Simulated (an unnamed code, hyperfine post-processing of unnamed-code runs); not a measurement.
# Muon sites in NaCl, part 2 of 2

Aim: the sites at which an implanted muon comes to rest in NaCl, and what a muon-spin experiment would see there. The muon is a hydrogen atom in the runs.

unnamed code; PBE.

So far. Step 3 (Start at (0.127, 0.130, 0.139), neutral cell): Nearest to the muon at the end: Na 2.41 Å, Na 2.41 Å, Na 2.42 Å, Na 2.46 Å, Cl 2.48 Å, Cl 2.52 Å. The cell keeps 1.00 μB; muon coupling A_iso 4024 MHz. Step 4 (Start at (0.323, 0.389, 0.256), cell charge +1): Nearest to the muon at the end: Cl 1.57 Å, Cl 1.57 Å, Na 2.34 Å, Na 2.34 Å, Na 3.45 Å, Na 3.45 Å. The second moment of the nuclear dipoles gives a zero-field width Δ of 0.183 μs⁻¹.

The database entry behind the starting cell differs from later determinations by our own check (an axis about 0.4 % short against later determinations), so it need not match the best structure at ambient conditions.

**5. Start at (0.254, 0.493, 0.250), neutral cell**

Level of this step: DFT, PBE, plane-wave PAW, PAW set soft_2, collinear spin, scalar-relativistic (unnamed code).

The electron is added to the relaxed positive state, to see whether it binds there.

Input file input.yaml:

```yaml
crystal:
  lattice:
    - [0.0, 5.62, 5.62]
    - [5.62, 0.0, 5.62]
    - [5.62, 5.62, 0.0]
  atoms:
    - { symbol: Cl, position: [0.2542731558, 0.2953336229, 0.2503825477] }
    - { symbol: Cl, position: [0.2483057495, 0.2390024117, 0.7653128038] }
    - { symbol: Cl, position: [0.2542886139, 0.6915435708, 0.2503989427] }
    - { symbol: Cl, position: [0.260275161, 0.7479734687, 0.7354080582] }
    - { symbol: Cl, position: [0.7691918987, 0.239049603, 0.2443417287] }
    - { symbol: Cl, position: [0.7542989559, 0.2322941341, 0.7503784399] }
    - { symbol: Cl, position: [0.7393736543, 0.7479289398, 0.2563943199] }
    - { symbol: Cl, position: [0.754299804, 0.7547097201, 0.7503700339] }
    - { symbol: Na, position: [-0.0007808375, -0.0105053036, -0.0046653682] }
    - { symbol: Na, position: [-0.0036373271, -0.006439226, 0.5082284714] }
    - { symbol: Na, position: [-0.0007792381, 0.507589162, -0.0046679243] }
    - { symbol: Na, position: [-0.0403207759, 0.4934708519, 0.5450524679] }
    - { symbol: Na, position: [0.512214674, -0.0064989978, -0.0075229988] }
    - { symbol: Na, position: [0.509344852, -0.0024674653, 0.5053924461] }
    - { symbol: Na, position: [0.5488153776, 0.4936269327, -0.044389734] }
    - { symbol: Na, position: [0.5093509517, 0.4793715694, 0.5054044513] }
    - { symbol: H, position: [0.2542953302, 0.4933970056, 0.2504113139], spin: 0.8 }
magnetization:
  spin_polarized: true
kpoints:
  mp_grid: { grid: [2, 2, 2] }
scf:
  lower_state_search: "off"
  occupations: { method: fermi_dirac, width: 0.02 }
hamiltonian:
  xc: pbe
output:
  efg:
    contact_densities: true
    quadrupole_moments_barn: { Cl: -0.08112, Na: 0.104 }
  forces: true
# [... lines on directions and stored grids left out ...]
relax:
  f_tol: 0.03
  max_steps: 35
```

Command:

```
$ dft run input.yaml --threads 4 --pin off --max-ram 8192MiB --backend cpu --events-out ev --progress --plain --runs-dir out
```

Numbers of over 12 decimals in the logs are rounded to 6 here.

Log:

```text
[...]
Crystal: 17 atoms, lattice volume = 355.009 Å³
Basis set: ecut = 420 eV, 6879 PW (Γ), exchange–correlation on 108×108×108 points (8 copies of the dense FFT grid, shifted against one another)
Bands: 82, of which v1, the nominal top of the filled ones, is band 65 counted from 1 (64 counted from 0)
Symmetry: 1 space group operations
[...]
k-points: 8
[...]
Starting moments: Σ|m| = 0.8 μB on 1 of 17 sites
[...]
SCF iter   1: F=—  HF=-20575.889073 eV  |F-HF|=—  |Δ(HF+E_count)|=         —  Δρ=3.60e-2 (↑3.60e-2 ↓3.55e-2)  dr2=1.66e1  dr2_m=1.58e-1  M=0.333 μB ∫|m|=0.450 μB  β_m=0.30  ethr=3.10e-3  ⟨swp⟩=6.9  Hψ=5031  notcnv=0  defer=25
[...]
spin=Collinear: Kerker preconditioning applied to the charge; magnetization (m = ρ↑ − ρ↓) channel mixes plain (no charge-response kernel on spin).
[...]
atoms:
    - { symbol: Cl, position: [0.254281, 0.217295, 0.250381] }
    - { symbol: Cl, position: [0.251116, 0.246191, 0.748261] }
    - { symbol: Cl, position: [0.254281, 0.769735, 0.250382] }
    - { symbol: Cl, position: [0.257421, 0.740922, 0.752496] }
    - { symbol: Cl, position: [0.752168, 0.246199, 0.247195] }
    - { symbol: Cl, position: [0.754275, 0.241647, 0.750354] }
    - { symbol: Cl, position: [0.756405, 0.740927, 0.253501] }
    - { symbol: Cl, position: [0.754276, 0.745412, 0.750353] }
    - { symbol: Na, position: [0.00741023, -0.010233, 0.00348991] }
    - { symbol: Na, position: [-0.00472926, -0.00649376, 0.509354] }
    - { symbol: Na, position: [0.00739347, 0.491098, 0.00347148] }
    - { symbol: Na, position: [-0.012645, 0.493561, 0.517250] }
    - { symbol: Na, position: [0.513264, -0.00649441, -0.00863864] }
    - { symbol: Na, position: [0.501168, -0.00266573, 0.497248] }
    - { symbol: Na, position: [0.521178, 0.493562, -0.016573] }
    - { symbol: Na, position: [0.501150, 0.496016, 0.497231] }
    - { symbol: H, position: [0.254400, 0.492702, 0.250475] }
[key lines of the parts left out:]
SCF converged after 4 iterations
Magnetization: 0.0000 μB (64.5000 up, 64.5000 down)
Free energy (F): -20569.280680 eV
Fermi energy:    4.356347 eV
```

It took 33 s on 4 threads of Intel Xeon Platinum 8559C (Emerald Rapids), shared host; peak memory 1.2 GiB.

Relaxation path:

| step | energy less that of the first step (eV) | largest force component (eV/Å) |
| --- | --- | --- |
| 1 | 0.0000 | 0.9626 |
| 2 | -0.3865 | 0.8356 |
| 3 | -0.8513 | 0.7469 |
| 4 | -1.1823 | 0.3247 |
| 5 | -1.2853 | 0.0297 |
| 6 | -1.2853 | 0.0300 |

The atoms that moved most (Å):

| atom | dx | dy | dz | length |
| --- | --- | --- | --- | --- |
| Cl3 | 0.439 | 0.000 | 0.439 | 0.621 |
| Cl1 | -0.439 | 0.000 | -0.439 | 0.620 |
| Na12 | -0.156 | -0.001 | 0.156 | 0.220 |
| Na15 | 0.156 | 0.001 | -0.156 | 0.220 |
| Na16 | 0.048 | -0.092 | 0.047 | 0.114 |
| Na9 | 0.047 | 0.092 | 0.048 | 0.114 |
| Na14 | -0.047 | -0.092 | -0.047 | 0.113 |
| Na11 | -0.047 | 0.092 | -0.047 | 0.113 |

Final coordinates:

```
Cl Na H
1.0
     0.00000    5.62000    5.62000
     5.62000    0.00000    5.62000
     5.62000    5.62000    0.00000
Cl Na H
8 8 1
Direct
  0.25428 0.21729 0.25038
  0.25112 0.24619 0.74826
  0.25428 0.76973 0.25038
  0.25742 0.74092 0.75250
  0.75217 0.24620 0.24719
  0.75427 0.24165 0.75035
  0.75640 0.74093 0.25350
  0.75428 0.74541 0.75035
  0.00741 0.98977 0.00349
  0.99527 0.99351 0.50935
  0.00739 0.49110 0.00347
  0.98735 0.49356 0.51725
  0.51326 0.99351 0.99136
  0.50117 0.99733 0.49725
  0.52118 0.49356 0.98343
  0.50115 0.49602 0.49723
  0.25440 0.49270 0.25047
```

Nearest to the muon at the end: Na 2.12 Å, Na 2.12 Å, Cl 2.19 Å, Cl 2.20 Å, Na 3.41 Å, Na 3.41 Å. The cell's moment is 0.00 μB: the start moment was lost and the run ended unpolarised, so it gives no muonium coupling; whether a polarised solution lies lower at this site wasn't tested.

**6. The sites together**

| start | cell charge | energy above the lowest of this charge (eV) | nearest atoms (Å) | A_iso (MHz) | Δ (μs⁻¹) |
| --- | --- | --- | --- | --- | --- |
| 1 | +1 | 0.00 | Cl 1.57, Cl 1.58 | - | 0.183 |
| 1 | 0 | 0.00 | Na 2.41, Na 2.41 | 4024 | - |
| 2 | +1 | 0.00 | Cl 1.57, Cl 1.57 | - | 0.183 |
| 2 | 0 | 0.39 | Na 2.12, Na 2.12 | - | - |

**7. Results**

```
lowest site found, positive muon : Cl 1.57, Cl 1.57 Å; Δ 0.183 μs⁻¹
lowest site found, muonium       : Na 2.41, Na 2.41 Å; A_iso 4024 MHz
```

What this shows: The positive muon sits between Cl and Cl, at 1.57 and 1.57 Å. The lowest neutral state keeps 90 % of free muonium's measured coupling (4463 MHz, which PBE overshoots by a few per cent), a compact atom in a cage. In zero field the polarisation of the positive muon would relax on a scale of 1/Δ = 5.5 μs. Free of nuclear spins, muonium would precess near 14 MHz per mT in a weak transverse field; couplings to neighbouring nuclei split and damp that line. Two starts end with the same nearest neighbours, probably on sites alike in the crystal; the cell's shape and the force tolerance can still part their energies a little. Only a few starting points were tried, so a lower site may exist. The muon is held at rest: its zero-point motion, several tenths of an eV, can reorder sites and changes contact couplings. A charged cell sits in a uniform background, and the muon's images lie only 7.9 Å apart, which can shift site energies by tenths of an eV. Semilocal functionals tend to spread the electron of a neutral centre too far.

[Logs are printed without paths, hosts, clocks, repeated set-up lines and the standing remarks that a program may print on its own settings, such as how far it seeks lower states.]

[Hosts, paths, dates, database ids (printed as entryN), source tags and the programs' standing remarks are cut or masked in the printed files.]
